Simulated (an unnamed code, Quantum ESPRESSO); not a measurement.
# LiC (Immm): third-order response, part 2 of 3

Aim: Raman and infrared lines of LiC (Immm).

Quantum ESPRESSO 8.0 development, patched; DFT LDA, scalar-relativistic, plane waves, PseudoDojo norm-conserving pseudopotentials.

So far. Step 5 (Linear response at Γ): The acoustic modes at Γ come out as far as 2.0 cm⁻¹ from zero, where they should vanish, a small numerical error; the Born charges miss their sum rule by 4.6e-4 e, which is good.

## Step 6: Zone-centre analysis

A rigid shift of the crystal must cost nothing, but grids and finite bases break this; the acoustic sum rule is imposed before the matrix is diagonalised again. With Born charges the intensities follow, and the static dielectric tensor.

File dynmat.in:

```
&input
   fildyn = 'g.dyn'
   asr = 'crystal'
   fileig = 'dynmat.eig'
   lperm = .true.
/
```

Started as:

```
$ dynmat.x -in dynmat.in > dynmat.out
```

The program printed:

```text
[banner, memory and clock lines left out]
Program DYNMAT v.8.0dev

     Reading Dynamical Matrix from file g.dyn
     ...Force constants read
     ...epsilon and Z* read
     ...Raman cross sections read
     Acoustic Sum Rule: || Z*(ASR) - Z*(orig)|| =    3.358848E-04
     Acoustic Sum Rule: ||dyn(ASR) - dyn(orig)||=    1.210228E-05
     A direction for q was not specified:TO-LO splitting will be absent

     Polarizability (A^3 units)
     multiply by 0.542893 for Clausius-Mossotti correction (not under assume_isolated = 'mt')
         7.325216   -0.000000   -0.000000
        -0.000000   10.282712   -0.000000
        -0.000000   -0.000000    8.378338

     IR activities are in (D/A)^2/amu units
     Raman activities are in A^4/amu units
     multiply Raman by 0.086867 for Clausius-Mossotti correction (not under assume_isolated = 'mt')

# mode   [cm-1]    [THz]      IR          Raman   depol.fact
    1     -0.00   -0.0000    0.0000         0.0000    0.7234
    2      0.00    0.0000    0.0000         0.0000    0.2916
    3      0.00    0.0000    0.0000         0.0000    0.2458
    4    301.70    9.0448    0.0000        63.0666    0.7500
    5    331.14    9.9273    0.0000         0.3787    0.7500
    6    365.07   10.9444    0.0000        18.6536    0.7500
    7    401.01   12.0221    9.1771         0.0000    0.3191
    8    402.93   12.0796    8.8959         0.0000    0.7219
    9    437.30   13.1098    0.0000         0.2290    0.7500
   10    460.70   13.8113    7.7689         0.0000    0.2210
   11    495.04   14.8410    0.0000         1.9400    0.2180
   12   1909.58   57.2477    0.0000      1336.5299    0.0692

Electronic dielectric permittivity tensor (relative, adimensional)
         3.136108   -0.000000   -0.000000
        -0.000000    3.998544   -0.000000
        -0.000000   -0.000000    3.443209

 ... with zone-center polar mode contributions
         5.960552    0.000000   -0.000000
         0.000000    5.810213   -0.000000
        -0.000000   -0.000000    6.155086

)
[end of the log left out, with the tail of the file of modes that dynmat.x writes under the same name]
```

Read from the output:

| Property | Result |
| --- | --- |
| mean static dielectric constant | 5.975 |

Unit eigenvectors of the mass-weighted matrix after the sum rule; no LO-TO term. Modes at Γ, with each element's share of the kinetic energy:

```csv
mode,frequency (cm⁻¹),Li %,C %
1,0.0,37,63
2,0.0,37,63
3,0.0,37,63
4,301.7,3,97
5,331.1,100,0
6,365.1,0,100
7,401.0,63,37
8,402.9,63,37
9,437.3,97,3
10,460.7,63,37
11,495.0,100,0
12,1909.6,0,100
```

Displacements in mode 4 (301.7 cm⁻¹), the largest set to 1:
```
Li1  0.00  0.22  0.00
Li2  0.00 -0.22  0.00
C3   0.00  0.00  1.00
C4   0.00  0.00 -1.00
```

Displacements in mode 7 (401.0 cm⁻¹), the largest set to 1:
```
Li1  1.00  0.00  0.00
Li2  1.00  0.00  0.00
C3  -0.58  0.00  0.00
C4  -0.58  0.00  0.00
```

Degenerate modes summed, no LO-TO term. Lines of the infrared spectrum (strongest = 100):

```
position (cm⁻¹)  IR intensity, relative
            302                     0.0
            331                     0.0
            365                     0.0
            401                     100
            403                      97
            437                     0.0
            461                      85
            495                     0.0
           1910                     0.0
```

Degenerate modes summed. Lines of the Raman spectrum (strongest = 100):

| position (cm⁻¹) | Raman activity, relative |
| --- | --- |
| 302 | 4.7 |
| 331 | 0.0 |
| 365 | 1.4 |
| 401 | 0.0 |
| 403 | 0.0 |
| 437 | 0.0 |
| 461 | 0.0 |
| 495 | 0.1 |
| 1910 | 100 |

Static dielectric tensor (ions relaxed, fixed cell):

```
5.96 0.00 0.00
0.00 5.81 0.00
0.00 0.00 6.16
```

The rule moves no optical mode by more than 0.1 cm⁻¹.

## Step 7: Sum rules set otherwise (asr simple)

The rule can be imposed in more than one way; the choices should agree where the raw error is small.

File dynmat.in:

```
&input
   fildyn = 'g.dyn'
   asr = 'simple'
   fileig = 'dynmat.eig'
   lperm = .true.
/
```

Started as:

```
$ dynmat.x -in dynmat.in > dynmat.out
```

The program printed:

```text
[banner, memory and clock lines left out]
Program DYNMAT v.8.0dev

     Reading Dynamical Matrix from file g.dyn
     ...Force constants read
     ...epsilon and Z* read
     ...Raman cross sections read
     A direction for q was not specified:TO-LO splitting will be absent

     Polarizability (A^3 units)
     multiply by 0.542893 for Clausius-Mossotti correction (not under assume_isolated = 'mt')
         7.325216   -0.000000   -0.000000
        -0.000000   10.282712   -0.000000
        -0.000000   -0.000000    8.378338

     IR activities are in (D/A)^2/amu units
     Raman activities are in A^4/amu units
     multiply Raman by 0.086867 for Clausius-Mossotti correction (not under assume_isolated = 'mt')

# mode   [cm-1]    [THz]      IR          Raman   depol.fact
    1      0.00    0.0000    0.0000         0.0000    0.5945
    2      0.00    0.0000    0.0000         0.0000    0.6440
    3      0.00    0.0000    0.0000         0.0000    0.4977
    4    301.71    9.0450    0.0000        63.0668    0.7500
    5    331.13    9.9271    0.0000         0.3787    0.7500
    6    365.08   10.9448    0.0000        18.6536    0.7500
    7    401.02   12.0223    9.1771         0.0000    0.6963
    8    402.93   12.0796    8.8959         0.0000    0.5692
    9    437.28   13.1094    0.0000         0.2288    0.7500
   10    460.69   13.8112    7.7689         0.0000    0.6818
   11    495.03   14.8407    0.0000         1.9400    0.2180
   12   1909.58   57.2477    0.0000      1336.5299    0.0692

Electronic dielectric permittivity tensor (relative, adimensional)
         3.136108   -0.000000   -0.000000
        -0.000000    3.998544   -0.000000
        -0.000000   -0.000000    3.443209

 ... with zone-center polar mode contributions
         5.960478   -0.000000   -0.000000
        -0.000000    5.810232    0.000000
        -0.000000    0.000000    6.155097

[end of the log left out, with the tail of the file of modes that dynmat.x writes under the same name]
```

Zone-centre frequencies as printed; negative means imaginary. Modes:

```
mode  frequency (cm⁻¹)
   1                 0
   2                 0
   3                 0
   4             301.7
   5             331.1
   6             365.1
   7               401
   8             402.9
   9             437.3
  10             460.7
  11               495
  12              1910
```

Against the first rule no mode moves by more than 0.1 cm⁻¹.

## Step 8: Sum rules set otherwise: a sum rule for molecules or wires on a crystal

This rule also removes rotations, which suits molecules and not a crystal; it is tried to see the harm.

File dynmat.in:

```
&input
   fildyn = 'g.dyn'
   asr = 'zero-dim'
   fileig = 'dynmat.eig'
   lperm = .true.
/
```

Started as:

```
$ dynmat.x -in dynmat.in > dynmat.out
```

The program printed:

```text
[banner, memory and clock lines left out]
Program DYNMAT v.8.0dev

     Reading Dynamical Matrix from file g.dyn
     ...Force constants read
     ...epsilon and Z* read
     ...Raman cross sections read
     Warning: this looks like a crystal, not a molecule in a box: use asr = 'crystal'
     Acoustic Sum Rule: || Z*(ASR) - Z*(orig)|| =    5.714450E-02
     Acoustic Sum Rule: ||dyn(ASR) - dyn(orig)||=    1.933303E-01
     Message from routine dynmat:
     WARNING: the charges keep any dipole. Ignore the strengths of the modes set to zero; with q typed a rigid rotation may get a frequency
     A direction for q was not specified:TO-LO splitting will be absent

     Polarizability (A^3 units)
     multiply by 0.542893 for Clausius-Mossotti correction (not under assume_isolated = 'mt')
         7.325216   -0.000000   -0.000000
        -0.000000   10.282712   -0.000000
        -0.000000   -0.000000    8.378338

     IR activities are in (D/A)^2/amu units
     Raman activities are in A^4/amu units
     multiply Raman by 0.086867 for Clausius-Mossotti correction (not under assume_isolated = 'mt')

# mode   [cm-1]    [THz]      IR          Raman   depol.fact
    1     -0.00   -0.0000    3.1459         3.9780    0.7192
    2     -0.00   -0.0000    2.2072        31.0230    0.7497
    3     -0.00   -0.0000    1.2133         4.4661    0.7446
    4      0.00    0.0000    0.1927         8.5280    0.7491
    5      0.00    0.0000    0.7526         5.4466    0.7486
    6      0.00    0.0000    0.9751         5.0855    0.7498
    7    351.61   10.5411    0.2143         3.3107    0.7495
    8    377.43   11.3151    5.0284        17.3106    0.7481
    9    420.63   12.6102    4.7616         3.2382    0.7306
   10    440.63   13.2097    2.7414         0.7739    0.6000
   11    460.05   13.7919    4.5999         0.8461    0.2454
   12   1909.49   57.2450    0.0003      1336.7910    0.0692

Electronic dielectric permittivity tensor (relative, adimensional)
         3.136108   -0.000000   -0.000000
        -0.000000    3.998544   -0.000000
        -0.000000   -0.000000    3.443209

 ... with zone-center polar mode contributions
         4.387924   -0.120386    0.848527
        -0.120386    5.685042   -0.109339
         0.848527   -0.109339    5.444223

[end of the log left out, with the tail of the file of modes that dynmat.x writes under the same name]
```

The program raised no error, yet the settings are not those of a careful run.

The fault: a sum rule for molecules or wires on a crystal; 3 optical modes are projected out to zero frequency, as if they were rotations, and the static dielectric tensor is spoilt.

For a crystal the rule has to be 'simple' or 'crystal'.

Zone-centre frequencies as printed; negative means imaginary. Modes:

```csv
mode,frequency (cm⁻¹)
1,0
2,0
3,0
4,0
5,0
6,0
7,351.6
8,377.4
9,420.6
10,440.6
11,460.1
12,1909
```

## Step 9: Modes along a direction of q (1 0 0)

A longitudinal polar mode sets up a macroscopic field that stiffens it; the term hangs on the direction from which q goes to zero.

File dynmat.in:

```
&input
   fildyn = 'g.dyn'
   asr = 'crystal'
   fileig = 'dynmat.eig'
   q(1) = 1.0
   q(2) = 0.0
   q(3) = 0.0
/
```

Started as:

```
$ dynmat.x -in dynmat.in > dynmat.out
```

The program printed:

```text
[banner, memory and clock lines left out]
Program DYNMAT v.8.0dev

     Reading Dynamical Matrix from file g.dyn
     ...Force constants read
     ...epsilon and Z* read
     ...Raman cross sections read
     Acoustic Sum Rule: || Z*(ASR) - Z*(orig)|| =    3.358848E-04
     Acoustic Sum Rule: ||dyn(ASR) - dyn(orig)||=    1.210228E-05

     Polarizability (A^3 units)
     multiply by 0.542893 for Clausius-Mossotti correction (not under assume_isolated = 'mt')
         7.325216   -0.000000   -0.000000
        -0.000000   10.282712   -0.000000
        -0.000000   -0.000000    8.378338

     IR activities are in (D/A)^2/amu units
     Raman activities are in A^4/amu units
     multiply Raman by 0.086867 for Clausius-Mossotti correction (not under assume_isolated = 'mt')

# mode   [cm-1]    [THz]      IR          Raman   depol.fact
    1     -0.00   -0.0000    0.0000         0.0000    0.2034
    2     -0.00   -0.0000    0.0000         0.0000    0.1932
    3      0.00    0.0000    0.0000         0.0000    0.5542
    4    301.70    9.0448    0.0000        63.0666    0.7500
    5    331.14    9.9273    0.0000         0.3787    0.7500
    6    365.07   10.9444    0.0000        18.6536    0.7500
    7    402.93   12.0796    8.8959         0.0000    0.7439
    8    437.30   13.1098    0.0000         0.2290    0.7500
    9    460.70   13.8113    7.7689         0.0000    0.6934
   10    495.04   14.8410    0.0000         1.9400    0.2180
   11    552.85   16.5740    9.1771         0.0000    0.7269
   12   1909.58   57.2477    0.0000      1336.5299    0.0692

[end of the log left out, with the tail of the file of modes that dynmat.x writes under the same name]
```

This step gave:

- highest mode moved by the LO-TO term: 552.9 cm⁻¹

Zone-centre frequencies as printed; negative means imaginary. Modes:

```
mode  frequency (cm⁻¹)
   1                 0
   2                 0
   3                 0
   4             301.7
   5             331.1
   6             365.1
   7             402.9
   8             437.3
   9             460.7
  10               495
  11             552.9
  12              1910
```

The field moves one mode, from 401 to 553 cm⁻¹; the others stay.

## Step 10: Modes along a direction of q (0 0 1)

File dynmat.in:

```
&input
   fildyn = 'g.dyn'
   asr = 'crystal'
   fileig = 'dynmat.eig'
   q(1) = 0.0
   q(2) = 0.0
   q(3) = 1.0
/
```

Started as:

```
$ dynmat.x -in dynmat.in > dynmat.out
```

The program printed:

```text
[banner, memory and clock lines left out]
Program DYNMAT v.8.0dev

     Reading Dynamical Matrix from file g.dyn
     ...Force constants read
     ...epsilon and Z* read
     ...Raman cross sections read
     Acoustic Sum Rule: || Z*(ASR) - Z*(orig)|| =    3.358848E-04
     Acoustic Sum Rule: ||dyn(ASR) - dyn(orig)||=    1.210228E-05

     Polarizability (A^3 units)
     multiply by 0.542893 for Clausius-Mossotti correction (not under assume_isolated = 'mt')
         7.325216   -0.000000   -0.000000
        -0.000000   10.282712   -0.000000
        -0.000000   -0.000000    8.378338

     IR activities are in (D/A)^2/amu units
     Raman activities are in A^4/amu units
     multiply Raman by 0.086867 for Clausius-Mossotti correction (not under assume_isolated = 'mt')

# mode   [cm-1]    [THz]      IR          Raman   depol.fact
    1     -0.00   -0.0000    0.0000         0.0000    0.3430
    2     -0.00   -0.0000    0.0000         0.0000    0.6682
    3      0.00    0.0000    0.0000         0.0000    0.4015
    4    301.70    9.0448    0.0000        63.0666    0.7500
    5    331.14    9.9273    0.0000         0.3787    0.7500
    6    365.07   10.9444    0.0000        18.6536    0.7500
    7    401.01   12.0221    9.1771         0.0000    0.5065
    8    437.30   13.1098    0.0000         0.2290    0.7500
    9    460.70   13.8113    7.7689         0.0000    0.6364
   10    495.04   14.8410    0.0000         1.9400    0.2180
   11    538.73   16.1506    8.8959         0.0000    0.7500
   12   1909.58   57.2477    0.0000      1336.5299    0.0692

[end of the log left out, with the tail of the file of modes that dynmat.x writes under the same name]
```

Numbers from this step:

- highest mode moved by the LO-TO term: 538.7 cm⁻¹

Zone-centre frequencies as printed; negative means imaginary. Modes:

```csv
mode,frequency (cm⁻¹)
1,0
2,0
3,0
4,301.7
5,331.1
6,365.1
7,401
8,437.3
9,460.7
10,495
11,538.7
12,1910
```

The field moves one mode, from 403 to 539 cm⁻¹; the others stay.

## Step 11: The LO-TO splitting (1 1 1)

File dynmat.in:

```
&input
   fildyn = 'g.dyn'
   asr = 'crystal'
   fileig = 'dynmat.eig'
   q(1) = 1.0
   q(2) = 1.0
   q(3) = 1.0
/
```

Started as:

```
$ dynmat.x -in dynmat.in > dynmat.out
```

The program printed:

```text
[banners, grids, parts of the stress and lines that vanish by symmetry left out]
[banner, memory and clock lines left out]
Program DYNMAT v.8.0dev

     Reading Dynamical Matrix from file g.dyn
     ...Force constants read
     ...epsilon and Z* read
     ...Raman cross sections read
     Acoustic Sum Rule: || Z*(ASR) - Z*(orig)|| =    3.358848E-04
     Acoustic Sum Rule: ||dyn(ASR) - dyn(orig)||=    1.210228E-05

     Polarizability (A^3 units)
     multiply by 0.542893 for Clausius-Mossotti correction (not under assume_isolated = 'mt')
         7.325216   -0.000000   -0.000000
        -0.000000   10.282712   -0.000000
        -0.000000   -0.000000    8.378338

     IR activities are in (D/A)^2/amu units
     Raman activities are in A^4/amu units
     multiply Raman by 0.086867 for Clausius-Mossotti correction (not under assume_isolated = 'mt')

# mode   [cm-1]    [THz]      IR          Raman   depol.fact
    1     -0.00   -0.0000    0.0000         0.0000    0.7417
    2     -0.00   -0.0000    0.0000         0.0000    0.3267
[...]
11    550.29   16.4973    8.3890         0.0000    0.0871
   12   1909.58   57.2477    0.0000      1336.5299    0.0692

[end of the log left out, with the tail of the file of modes that dynmat.x writes under the same name]
```

Read from the output:

```
highest mode moved by the LO-TO term : 550.3 cm⁻¹
```

Zone-centre frequencies as printed; negative means imaginary. Modes:

| mode | frequency (cm⁻¹) |
| --- | --- |
| 1 | 0 |
| 2 | 0 |
| 3 | 0 |
| 4 | 301.7 |
| 5 | 331.1 |
| 6 | 365.1 |
| 7 | 402 |
| 8 | 437.3 |
| 9 | 438.1 |
| 10 | 495 |
| 11 | 550.3 |
| 12 | 1910 |

The field moves 3 modes; the highest of them now lies at 550 cm⁻¹, where the highest that moved away lay at 461.

(Continued in part 3 of 3.)

[Host names and launcher messages were left out of these logs when they were recorded.]

[Logs are printed without paths, hosts, clocks, repeated set-up lines and the standing remarks that a program may print on its own settings, such as how far it seeks lower states.]

[Hosts, paths, dates, database ids (printed as entryN), source tags and the programs' standing remarks are cut or masked in the printed files.]
